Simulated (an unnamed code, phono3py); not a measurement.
# BAs (F-43m): solver, mesh and scattering choices in phono3py, part 2 of 5

The second- and third-order constants of BAs come from an earlier supercell run; what does phono3py make of them?

Measurements to reproduce:
- thermal conductivity 1160 W/m/K near room temperature (given in “Boron isotope effect on the thermal conductivity of boron arsenide single crystals”, 2019, arxiv:1910.02152)
- thermal conductivity 1000 W/m/K near room temperature (given in “Thermal expansion coefficient and lattice anharmonicity of cubic boron arsenide”, 2019, arxiv:1903.01668)

phono3py 4.10.0; DFT LDA, scalar-relativistic, plane waves, PAW; phono3py on the unnamed code's force constants.

So far, κ at 300 K (W/m/K): step 2 (relaxation-time solution) 1477; step 4 (isotopes none) 1836; step 5 (q-mesh of the transport sums 5×5×5) 2778; step 6 (q-mesh of the transport sums 7×7×7) 1785.

### 7. Another q-mesh, third order supercell 3×3×3, supercell 6×6×6 (run 3)

The q-mesh of the transport sums changes, with the same scattering terms.

File phono3py.yaml:

```yaml
phono3py:
  version: "4.10.0"
  frequency_unit_conversion_factor: 15.633302
  symmetry_tolerance: 1.00000e-05

physical_unit:
  atomic_mass: "AMU"
  length: "angstrom"

space_group:
  type: "F-43m"
  number: 216
  Hall_symbol: "F -4 2 3"

primitive_matrix:
- [  1.000000000000000,  0.000000000000000,  0.000000000000000 ]
- [  0.000000000000000,  1.000000000000000,  0.000000000000000 ]
- [  0.000000000000000,  0.000000000000000,  1.000000000000000 ]

supercell_matrix:
- [   3,   0,   0 ]
- [   0,   3,   0 ]
- [   0,   0,   3 ]

# [primitive_cell block left out]
unit_cell:
  lattice:
  - [     0.000000000000000,     2.366041778300000,     2.366041778300000 ] # a
  - [     2.366041778300000,     0.000000000000000,     2.366041778300000 ] # b
  - [     2.366041778300000,     2.366041778300000,     0.000000000000000 ] # c
  points:
  - symbol: B # 1
    coordinates: [  0.000000000000000,  0.000000000000000,  0.000000000000000 ]
    mass: 10.810000
    reduced_to: 1
  - symbol: As # 2
    coordinates: [  0.250000000000000,  0.250000000000000,  0.250000000000000 ]
    mass: 74.921595
    reduced_to: 2

# [supercell block left out]
phonon_supercell_matrix:
- [   6,   0,   0 ]
- [   0,   6,   0 ]
- [   0,   0,   6 ]

# [phonon_primitive_cell block left out]
# [phonon_supercell block left out]
nac:
  born_effective_charge:
  - # 1 (B)
    - [ -0.539379002098638,  0.000000000000000,  0.000000000000000 ]
    - [  0.000000000000000, -0.539379002098638,  0.000000000000000 ]
    - [  0.000000000000000,  0.000000000000000, -0.539379002098638 ]
  - # 2 (As)
    - [  0.539379002098638,  0.000000000000000,  0.000000000000000 ]
    - [  0.000000000000000,  0.539379002098638,  0.000000000000000 ]
    - [  0.000000000000000,  0.000000000000000,  0.539379002098638 ]
  dielectric_constant:
    - [  9.661641836178292,  0.000000000000000,  0.000000000000000 ]
    - [  0.000000000000000,  9.661641836178294,  0.000000000000000 ]
    - [  0.000000000000000,  0.000000000000000,  9.661641836178294 ]
  unit_conversion_factor: 14.399645
```

The run is started by

```console
> phono3py phono3py.yaml --mesh 11 11 11 --br --isotope --ts 100 300 600
```

What it wrote:

```text
[banner, memory and clock lines left out]
Rust backend (phonors) using rayon (8 threads).
Running in phono3py.load mode.
Spglib version 2.8.0
----------------------------- General settings -----------------------------
Run mode: conductivity-RTA
HDF5 data compression filter: gzip
Crystal structure was read from "phono3py.yaml".
Supercell (dim): [3 3 3]
Phonon supercell (dim-fc2): [6 6 6]
Primitive matrix:
  [1. 0. 0.]
  [0. 1. 0.]
  [0. 0. 1.]
Spacegroup: F-43m (216)
Use -v option to watch primitive cell, unit cell, and supercell structures.
[...]
19.279   (  -2.693    0.140    0.000)    2.697
  21.549   (   0.940   -2.146    0.000)    2.343
=================== End of collection of collisions ===================
----------- Thermal conductivity (W/m-k) with tetrahedron method -----------
#  T(K)        xx         yy         zz         yz         xz         xy
  100.0    2704.138   2704.138   2704.138     -0.000      0.000      0.000
  300.0    1561.945   1561.945   1561.945     -0.000      0.000      0.000
  600.0     894.368    894.368    894.368     -0.000      0.000      0.000

Thermal conductivity related properties were written into
"kappa-m111111.hdf5".
Summary of calculation was written in "phono3py.yaml".
```

Wall time 3.8 s (8 threads of Arm Neoverse V1, shared host); peak memory 0.31 GiB; 11 s of CPU time.

W/m/K. Kappa, by row:

```tsv
T (K)	xx	yy	zz	yz	xz	xy
100	2704	2704	2704	0	0	0
300	1562	1562	1562	0	0	0
600	894.4	894.4	894.4	0	0	0
```

κ at 300 K goes from 1477 in the base run to 1562 W/(m K).

### 8. Another q-mesh, third order supercell 3×3×3, supercell 6×6×6 (run 4)

The q-mesh of the transport sums changes, with the same scattering terms.

phono3py.yaml is that of step 7.

The run is started by

```console
> phono3py phono3py.yaml --mesh 15 15 15 --br --isotope --ts 100 300 600
```

What it wrote:

```text
[banner, memory and clock lines left out]
Rust backend (phonors) using rayon (8 threads).
Running in phono3py.load mode.
Spglib version 2.8.0
----------------------------- General settings -----------------------------
Run mode: conductivity-RTA
HDF5 data compression filter: gzip
Crystal structure was read from "phono3py.yaml".
Supercell (dim): [3 3 3]
Phonon supercell (dim-fc2): [6 6 6]
Primitive matrix:
  [1. 0. 0.]
  [0. 1. 0.]
  [0. 0. 1.]
Spacegroup: F-43m (216)
Use -v option to watch primitive cell, unit cell, and supercell structures.
[...]
19.267   (  -1.970    0.121    0.000)    1.974
  21.549   (   0.759   -1.525    0.000)    1.703
=================== End of collection of collisions ===================
----------- Thermal conductivity (W/m-k) with tetrahedron method -----------
#  T(K)        xx         yy         zz         yz         xz         xy
  100.0    2783.811   2783.811   2783.811     -0.000      0.000      0.000
  300.0    1508.287   1508.287   1508.287     -0.000      0.000      0.000
  600.0     851.471    851.471    851.471     -0.000      0.000      0.000

Thermal conductivity related properties were written into
"kappa-m151515.hdf5".
Summary of calculation was written in "phono3py.yaml".
```

Run time: 10 s. Hardware: 8 threads; peak memory 0.31 GiB.

W/m/K. Kappa, by row:

```tsv
T (K)	xx	yy	zz	yz	xz	xy
100	2784	2784	2784	0	0	0
300	1508	1508	1508	0	0	0
600	851.5	851.5	851.5	0	0	0
```

κ at 300 K goes from 1477 in the base run to 1508 W/(m K).

### 9. Another q-mesh, third order supercell 3×3×3, supercell 6×6×6 (run 5)

The q-mesh of the transport sums changes, with the same scattering terms.

phono3py.yaml is that of step 8.

The run is started by

```console
> phono3py phono3py.yaml --mesh 21 21 21 --br --isotope --ts 100 300 600
```

What it wrote:

```text
[banner, memory and clock lines left out]
Rust backend (phonors) using rayon (8 threads).
Running in phono3py.load mode.
Spglib version 2.8.0
----------------------------- General settings -----------------------------
Run mode: conductivity-RTA
HDF5 data compression filter: gzip
Crystal structure was read from "phono3py.yaml".
Supercell (dim): [3 3 3]
Phonon supercell (dim-fc2): [6 6 6]
Primitive matrix:
  [1. 0. 0.]
  [0. 1. 0.]
  [0. 0. 1.]
Spacegroup: F-43m (216)
Use -v option to watch primitive cell, unit cell, and supercell structures.
[...]
19.261   (   0.000    0.100   -1.398)    1.401
  21.548   (   0.000   -0.916    0.725)    1.168
=================== End of collection of collisions ===================
----------- Thermal conductivity (W/m-k) with tetrahedron method -----------
#  T(K)        xx         yy         zz         yz         xz         xy
  100.0    2825.294   2825.294   2825.294     -0.000      0.000      0.000
  300.0    1482.550   1482.550   1482.550     -0.000      0.000      0.000
  600.0     830.256    830.256    830.256     -0.000      0.000      0.000

Thermal conductivity related properties were written into
"kappa-m212121.hdf5".
Summary of calculation was written in "phono3py.yaml".
```

Run time: 55 s. Hardware: 8 threads; peak memory 0.31 GiB.

κ at 300 K goes from 1477 in the base run to 1483 W/(m K).

### 10. Another q-mesh, third order supercell 3×3×3, supercell 6×6×6 (run 6)

The q-mesh of the transport sums changes, with the same scattering terms.

phono3py.yaml is that of step 9.

The run is started by

```console
> phono3py phono3py.yaml --mesh 27 27 27 --br --isotope --ts 100 300 600
```

What it wrote:

```text
[banner, memory and clock lines left out]
Rust backend (phonors) using rayon (8 threads).
Running in phono3py.load mode.
Spglib version 2.8.0
----------------------------- General settings -----------------------------
Run mode: conductivity-RTA
HDF5 data compression filter: gzip
Crystal structure was read from "phono3py.yaml".
Supercell (dim): [3 3 3]
Phonon supercell (dim-fc2): [6 6 6]
Primitive matrix:
  [1. 0. 0.]
  [0. 1. 0.]
  [0. 0. 1.]
Spacegroup: F-43m (216)
Use -v option to watch primitive cell, unit cell, and supercell structures.
[...]
19.258   (  -1.092    0.078    0.000)    1.095
  21.549   (   0.470   -0.808    0.000)    0.934
=================== End of collection of collisions ===================
----------- Thermal conductivity (W/m-k) with tetrahedron method -----------
#  T(K)        xx         yy         zz         yz         xz         xy
  100.0    2871.709   2871.709   2871.709     -0.000      0.000      0.000
  300.0    1474.641   1474.641   1474.641     -0.000      0.000      0.000
  600.0     822.811    822.811    822.811     -0.000      0.000      0.000

Thermal conductivity related properties were written into
"kappa-m272727.hdf5".
Summary of calculation was written in "phono3py.yaml".
```

Wall time 3.7 min (8 threads); peak memory 0.31 GiB.

W/m/K. Kappa, by row:

```tsv
T (K)	xx	yy	zz	yz	xz	xy
100	2872	2872	2872	0	0	0
300	1475	1475	1475	0	0	0
600	822.8	822.8	822.8	0	0	0
```

κ at 300 K goes from 1477 in the base run to 1475 W/(m K).

### 11. Mesh convergence

This step: DFT LDA, scalar-relativistic, plane waves, PAW (phono3py 4.10.0).

Series, by row:

```tsv
mesh points along each axis	kappa at 100 K (W/m/K)	kappa at 300 K (W/m/K)	kappa at 600 K (W/m/K)	seconds
5	2868	2778	1830	2.25
7	2630	1785	1065	2.5
11	2704	1562	894.4	3.8
15	2784	1508	851.5	9.98
21	2825	1483	830.3	54.52
27	2872	1475	822.8	224.1
```

### 12. Boundary scattering, third order supercell 3×3×3, supercell 6×6×6

A boundary term v/L is added to each rate, a simple model of grains or a thin sample.

This step: DFT LDA, scalar-relativistic, plane waves, PAW; phono3py on the unnamed code's force constants (phono3py 4.10.0).

phono3py.yaml is that of step 10.

The run is started by

```console
> phono3py phono3py.yaml --mesh 23 23 23 --br --isotope --boundary-mfp 1 --ts 100 150 200 300 400 500 600 800
```

What it wrote:

```text
[banner, memory and clock lines left out]
Rust backend (phonors) using rayon (8 threads).
Running in phono3py.load mode.
Spglib version 2.8.0
----------------------------- General settings -----------------------------
Run mode: conductivity-RTA
HDF5 data compression filter: gzip
Crystal structure was read from "phono3py.yaml".
Supercell (dim): [3 3 3]
Phonon supercell (dim-fc2): [6 6 6]
Primitive matrix:
  [1. 0. 0.]
  [0. 1. 0.]
  [0. 0. 1.]
Spacegroup: F-43m (216)
Use -v option to watch primitive cell, unit cell, and supercell structures.
NAC parameters were read from "phono3py.yaml".
fc3 was read from "fc3.hdf5".
fc2 was read from "fc2.hdf5".
----------------------------- Force constants ------------------------------
Max drift of fc3: 0.00000000 (zzz) 0.00000000 (zzz) 0.00000000 (zzz)
Max drift of fc2: 0.00000000 (yy) 0.00000000 (yy)
--------------------------- Calculation settings ---------------------------
Non-analytical term correction (NAC): True
NAC unit conversion factor:  14.39964
BZ integration: Tetrahedron-method
Temperature:  100.0  150.0  200.0  300.0  400.0 ... 800.0
Cutoff frequency: 0.01
Mesh sampling: [ 23 23 23 ]
Generating grid system ... [ 23 23 23 ]
fc3-r2q-transformation over three atoms: True
--------------------------- Phonon calculations ----------------------------
  PRB 50, 13035(R) (1994), PRB 55, 10355 (1997)
  G-cutoff distance: 1.39, Number of G-points: 307, Lambda: 0.45
Running harmonic phonon calculations...
-------------------- Lattice thermal conductivity (RTA) --------------------
Running heat capacity calculations...
Running velocity calculations...
Running isotope scattering calculations with tetrahedron method...
======================= Grid point 0 (1/364) =======================
q-point: ( 0.00  0.00  0.00)
Boundary mean free path (micrometer): 1.00000
Mass variance parameters: 1.35e-03 0.00e+00
Number of triplets: 364
Frequency     group velocity (x, y, z)     |gv|
   0.000   (   0.000    0.000    0.000)    0.000
   0.000   (   0.000    0.000    0.000)    0.000
   0.000   (   0.000    0.000    0.000)    0.000
  21.047   (   0.000    0.000   -0.000)    0.000
  21.047   (  -0.000    0.000    0.000)    0.000
  21.047   (   0.000    0.000    0.000)    0.000
======================= Grid point 1 (2/364) =======================
q-point: ( 0.04  0.00  0.00)
Boundary mean free path (micrometer): 1.00000
Mass variance parameters: 1.35e-03 0.00e+00
Number of triplets: 1156
Frequency     group velocity (x, y, z)     |gv|
   0.739   ( -26.397   26.397   26.397)   45.721
   0.739   ( -26.397   26.397   26.397)   45.721
   1.287   ( -46.446   46.446   46.446)   80.447
  21.021   (   1.862   -1.862   -1.862)    3.225
  21.021   (   1.862   -1.862   -1.862)    3.225
  21.185   (  -0.861    0.861    0.861)    1.492
[361 grid points left out]
======================= Grid point 2943 (364/364) =======================
q-point: (-0.26  0.48  0.22)
Boundary mean free path (micrometer): 1.00000
Mass variance parameters: 1.35e-03 0.00e+00
Number of triplets: 3180
Frequency     group velocity (x, y, z)     |gv|
   6.746   (   8.706    3.246   -0.000)    9.292
   7.748   (  -2.874   17.646   -0.000)   17.879
   8.038   (   0.957  -18.561    0.000)   18.586
  18.899   (  -2.222   -1.108    0.000)    2.483
  19.259   (  -1.283    0.089    0.000)    1.286
  21.549   (   0.539   -0.959    0.000)    1.100
=================== End of collection of collisions ===================
----------- Thermal conductivity (W/m-k) with tetrahedron method -----------
#  T(K)        xx         yy         zz         yz         xz         xy
  100.0     533.530    533.530    533.530     -0.000      0.000      0.000
  150.0     642.208    642.208    642.208     -0.000      0.000      0.000
  200.0     653.373    653.373    653.373     -0.000      0.000      0.000
  300.0     605.752    605.752    605.752     -0.000      0.000      0.000
  400.0     548.044    548.044    548.044     -0.000      0.000      0.000
  500.0     497.442    497.442    497.442     -0.000      0.000      0.000
  600.0     454.775    454.775    454.775     -0.000      0.000      0.000
  800.0     388.084    388.084    388.084     -0.000      0.000      0.000

Thermal conductivity related properties were written into
"kappa-m232323.hdf5".
Summary of calculation was written in "phono3py.yaml".
```

Run time: 89 s. Hardware: 8 threads; peak memory 0.31 GiB.

Numbers from this step:

```yaml
kappa_at_300_k: 605.8 W/m/K
kappa_xx_yy_zz_at_300_k: 605.8, 605.8, 605.8 W/m/K
```

W/m/K. Kappa, by row:

```tsv
T (K)	xx	yy	zz	yz	xz	xy
100	533.5	533.5	533.5	0	0	0
150	642.2	642.2	642.2	0	0	0
200	653.4	653.4	653.4	0	0	0
300	605.8	605.8	605.8	0	0	0
400	548	548	548	0	0	0
500	497.4	497.4	497.4	0	0	0
600	454.8	454.8	454.8	0	0	0
800	388.1	388.1	388.1	0	0	0
```

κ at 300 K goes from 1477 in the base run to 606 W/(m K).

### 13. Boundary scattering, third order supercell 3×3×3, supercell 6×6×6 (run 2)

A boundary term v/L is added to each rate, a simple model of grains or a thin sample.

phono3py.yaml is that of step 12.

The run is started by

```console
> phono3py phono3py.yaml --mesh 23 23 23 --br --isotope --boundary-mfp 100 --ts 100 150 200 300 400 500 600 800
```

What it wrote:

```text
[banner, memory and clock lines left out]
Rust backend (phonors) using rayon (8 threads).
Running in phono3py.load mode.
Spglib version 2.8.0
----------------------------- General settings -----------------------------
Run mode: conductivity-RTA
HDF5 data compression filter: gzip
Crystal structure was read from "phono3py.yaml".
Supercell (dim): [3 3 3]
Phonon supercell (dim-fc2): [6 6 6]
Primitive matrix:
  [1. 0. 0.]
  [0. 1. 0.]
  [0. 0. 1.]
Spacegroup: F-43m (216)
Use -v option to watch primitive cell, unit cell, and supercell structures.
[...]
----------- Thermal conductivity (W/m-k) with tetrahedron method -----------
#  T(K)        xx         yy         zz         yz         xz         xy
  100.0    2597.432   2597.432   2597.432     -0.000      0.000      0.000
  150.0    2252.531   2252.531   2252.531     -0.000      0.000      0.000
  200.0    1920.979   1920.979   1920.979     -0.000      0.000      0.000
[...]
600.0     818.148    818.148    818.148     -0.000      0.000      0.000
  800.0     632.254    632.254    632.254     -0.000      0.000      0.000

Thermal conductivity related properties were written into
"kappa-m232323.hdf5".
Summary of calculation was written in "phono3py.yaml".
```

The job ended after 90 s (8 threads; peak memory 0.31 GiB).

Numbers from this step:

```yaml
kappa_at_300_k: 1450 W/m/K
kappa_xx_yy_zz_at_300_k: 1450, 1450, 1450 W/m/K
```

κ at 300 K goes from 1477 in the base run to 1450 W/(m K).

[end of part 2 of 5]

[Logs are printed without paths, hosts, clocks, repeated set-up lines and the standing remarks that a program may print on its own settings, such as how far it seeks lower states.]

[Hosts, paths, dates, database ids (printed as entryN), source tags and the programs' standing remarks are cut or masked in the printed files.]

[A step with changed settings may run another functional than the one named; its input shows which.]

[Pressures of single members of a volume series are the stress at the run's cutoff; with an incomplete basis they can lie off −dE/dV of the same runs, and they are not shown converged.]
